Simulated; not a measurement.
# MnSe: parallel and opposed starts, part 2 of 2

Wanted: the moments of MnSe and the energy of each order that was tried.

Plane-wave spin-polarised DFT; first run at PBEsol with U = 4 eV on Mn d; each input names its own settings.

So far, largest site moment (μB): step 2 (order 1, typed as ferro +) 4.56; step 3 (run 2 (antiferro q=(0,1/2,1/2) +−)) 4.53; step 4 (order 3, typed as antiferro q=(0,0,1/2) +−) 4.46.

The database entry behind the starting cell differs from later determinations by our own check (about 0.4 % short), so it need not match the best structure at ambient conditions.

### Step 5. Start 4: antiferro q=(0,1/2,1/2) +−

Level of this step: PBEsol with U = 4 eV on Mn d; plane-wave spin-polarised DFT, collinear, PAW, self-consistent single point; PAW set soft_1.

A self-consistent run from these starting moments shows which magnetic state they lead to.

An open shell under U can end in several orbital states, so this order is run again from the occupation matrices of the lowest run so far.

File input.yaml:

```yaml
crystal:
  lattice:
    - [0.0, 2.72, 2.72]
    - [5.44, 0.0, 5.44]
    - [5.44, 2.72, 2.72]
  atoms:
    - { symbol: Mn, position: [0.0, 0.0, 0.0], spin: 4.5 }
    - { symbol: Mn, position: [0.0, 0.5, 0.0], spin: -4.5 }
    - { symbol: Se, position: [0.5, 0.0, 0.5] }
    - { symbol: Se, position: [0.5, 0.5, 0.5] }
magnetization:
  spin_polarized: true
kpoints:
  mp_grid: { grid: [10, 5, 10] }
hamiltonian:
  xc: pbesol
  hubbard:
    occupation_matrices:
      a0_more:
        matrix:
          - [0.9917, 0.0002, 0.0002, 0.0, -0.0003]
          - [0.0002, 0.9976, 0.0, 0.0003, 0.0]
          - [0.0002, 0.0, 0.9976, -0.0003, 0.0]
          - [0.0, 0.0003, -0.0003, 0.9917, 0.0]
          - [-0.0003, 0.0, 0.0, 0.0, 0.9976]
      a0_less:
        matrix:
          - [0.1243, -0.0005, -0.0005, 0.0, 0.001]
          - [-0.0005, 0.0246, 0.0, -0.0008, 0.0]
          - [-0.0005, 0.0, 0.0246, 0.0008, 0.0]
          - [0.0, -0.0008, 0.0008, 0.1243, 0.0]
          - [0.001, 0.0, 0.0, 0.0, 0.0246]
    sites:
      - { site: 0, l: d, u_eff: 4.0, starting_ns: [{ spin: up, occupation_matrix: a0_more }, { spin: down, occupation_matrix: a0_less }] }
      - { site: 1, l: d, u_eff: 4.0, starting_ns: [{ spin: up, occupation_matrix: a0_less }, { spin: down, occupation_matrix: a0_more }] }
    projectors: ortho-atomic
  pseudopotentials: { kind: paw, paw: { folder: soft_1 }, xc_functional: pbe }
scf:
  occupations: { method: fermi_dirac, width: 0.05 }
  lower_state_search: "off"
checkpoint:
  write: ground.run
  compress: false
  write_wavefunctions: false
  write_every: 100000
```

Started as:

```console
> dft run input.yaml --threads 4 --pin off --max-ram 8192MiB --backend cpu --events-out ev --progress --plain --runs-dir out
```

Numbers of over 12 decimals in the logs are rounded to 6 here.

What it wrote:

```text
[...]
Crystal: 4 atoms, lattice volume = 80.495 Å³
Basis set: ecut = 420 eV, 1539 PW (Γ)
Bands: 43, of which v1, the nominal top of the filled ones, is band 31 counted from 1 (30 counted from 0)
Symmetry: 2 space group operations
k-points: 252 of 500
[...]
Starting moments: Σ|m| = 9 μB on 2 of 4 sites
[...]
Free energy (F): -18585.267166 eV
[...]
Internal energy: -18585.266613 eV  (E = F + TS)
E sigma→0 (E₀):  -18585.266889 eV
Entropy (-TS):   -0.000552 eV (-0.138 meV/atom)
Fermi energy:    10.757726 eV
[...]
--- Specified on-site occupations, and those of the state reported ---
  electrons in the specified blocks: 10.5972 specified, 10.5359 found
[...]
Occupation matrices written to <dir>
[key lines of the parts left out:]
SCF converged after 11 iterations
Magnetization: 0.0000 μB (31.0000 up, 31.0000 down)
```

Elapsed: 7.4 s, on 4 threads of Intel Xeon 6975P-C (Granite Rapids), shared host; peak memory 1.4 GiB; 28 s of CPU time.

The run ends antiferromagnetic, with moments up to 4.53 μB, 4.77 meV an atom below the first run in free energy.

It ends on the same state as the earlier run of this order.

### Step 6. Order 5, typed as ferro +

The same order again, its shells started from the orbital state of the lowest run.

input.yaml: that of step 5 with these lines changed.

```diff
@@ -3,8 +3,6 @@
     - [0.0, 2.72, 2.72]
-    - [5.44, 0.0, 5.44]
-    - [5.44, 2.72, 2.72]
+    - [2.72, 0.0, 2.72]
+    - [2.72, 2.72, 0.0]
   atoms:
     - { symbol: Mn, position: [0.0, 0.0, 0.0], spin: 4.5 }
-    - { symbol: Mn, position: [0.0, 0.5, 0.0], spin: -4.5 }
-    - { symbol: Se, position: [0.5, 0.0, 0.5] }
     - { symbol: Se, position: [0.5, 0.5, 0.5] }
@@ -13,3 +11,3 @@
 kpoints:
-  mp_grid: { grid: [10, 5, 10] }
+  mp_grid: { grid: [10, 10, 10] }
 hamiltonian:
@@ -34,3 +32,2 @@
       - { site: 0, l: d, u_eff: 4.0, starting_ns: [{ spin: up, occupation_matrix: a0_more }, { spin: down, occupation_matrix: a0_less }] }
-      - { site: 1, l: d, u_eff: 4.0, starting_ns: [{ spin: up, occupation_matrix: a0_less }, { spin: down, occupation_matrix: a0_more }] }
     projectors: ortho-atomic
```

What it wrote:

```text
[...]
Crystal: 2 atoms, lattice volume = 40.247 Å³
Basis set: ecut = 420 eV, 749 PW (Γ)
Bands: 22, of which v1, the nominal top of the filled ones, is band 16 counted from 1 (15 counted from 0)
Symmetry: 4 space group operations
k-points: 282 of 1000
[...]
Starting moments: Σ|m| = 4.5 μB on 1 of 2 sites
[...]
Free energy (F): -9292.624042 eV
[...]
Internal energy: -9292.623502 eV  (E = F + TS)
E sigma→0 (E₀):  -9292.623772 eV
Entropy (-TS):   -0.000541 eV (-0.270 meV/atom)
Fermi energy:    10.815381 eV
[...]
--- Specified on-site occupations, and those of the state reported ---
  electrons in the specified blocks: 5.2986 specified, 5.2602 found
[...]
Occupation matrices written to <dir>
[key lines of the parts left out:]
SCF converged after 11 iterations
Magnetization: 5.0000 μB (18.0000 up, 13.0000 down)
```

It took 3.7 s on 4 threads; peak memory 0.68 GiB.

The run ends ferromagnetic, with moments up to 4.56 μB.

It ends on the same state as the earlier run of this order.

### Step 7. Ranking

Lowest of the starts tried; no proof of the ground state. Ranking, by row:

```tsv
typed order	final state	order kept	energy over the lowest (meV an atom)	energy (meV a magnetic atom)	largest moment (μB)	net moment (μB a cell)	atoms
antiferro q=(0,0,1/2) +-	antiferromagnetic	yes	0	0	4.464	0	4
antiferro q=(0,1/2,1/2) +-	antiferromagnetic	yes	14.32	28.65	4.53	0	4
ferro +	ferromagnetic	yes	19.09	38.19	4.557	5	2
```

### Step 8. Against a Heisenberg model

Couplings from a run on the lowest state (constrained moments), the nearest shells, then any above a tenth of the largest J:

```tsv
pair	distance (Å)	mean J (meV)	range within the shell (meV)
Mn–Mn	3.85	0.143	0.019
Mn–Mn	5.44	-1.92	0
Mn–Mn	6.66	-0.140	0.022
Mn–Mn	7.69	-0.305	0.020
Mn–Mn	8.60	-0.108	0
Mn–Mn	9.42	-0.0337	0.0051
Mn–Mn	10.18	2.7e-4	0
```

With E = −Σ J e·e over ordered pairs, summed pair by pair out to 10.88 Å, the orders cost (meV a magnetic atom):

```tsv
typed order	self-consistent	from the couplings
antiferro q=(0,0,1/2) +-	0.0	0.0
antiferro q=(0,1/2,1/2) +-	28.6	22.2
ferro +	38.2	27.8
```

### Step 9. Results

```json
{
  "lowest state found": "antiferromagnetic (typed antiferro q=(0,0,1/2) +−)",
  "largest site moment in that state": "4.46 μB",
  "net moment a cell in that state": "0 μB",
  "next state": "antiferromagnetic, 28.6 meV a magnetic atom higher"
}
```

In words: Of the runs that finished, the antiferromagnetic state from the start «antiferro q=(0,0,1/2) +−» lies lowest, with moments up to 4.46 μB, 29 meV a magnetic atom below the next, another antiferromagnetic state. The moments on Mn change by no more than 3 % between the orders, so they keep their size. The couplings rank the orders as the self-consistent runs do; the largest miss is 10.4 meV, on an order at 38.2 meV.

**Limits.** Only 3 distinct collinear end states were compared; further patterns, canted and longer-period orders are not in the ranking. The cell is a database entry; whether it is the phase that this substance takes at low temperature was not checked, so the results belong to this structure alone. The program's own search for lower states was off in the run that this rests on.

[Logs and program files are shortened in this print: banners, set-up blocks, solver, clock and traceback lines can be left out without a mark of their own.]

[Logs are printed without paths, hosts, clocks, repeated set-up lines and the standing remarks that a program may print on its own settings, such as how far it seeks lower states.]

[Hosts, paths, dates, database ids (printed as entryN), source tags and the programs' standing remarks are cut or masked in the printed files.]

[Where a cell is said to come from a database of computed structures, the database is the Materials Project.]
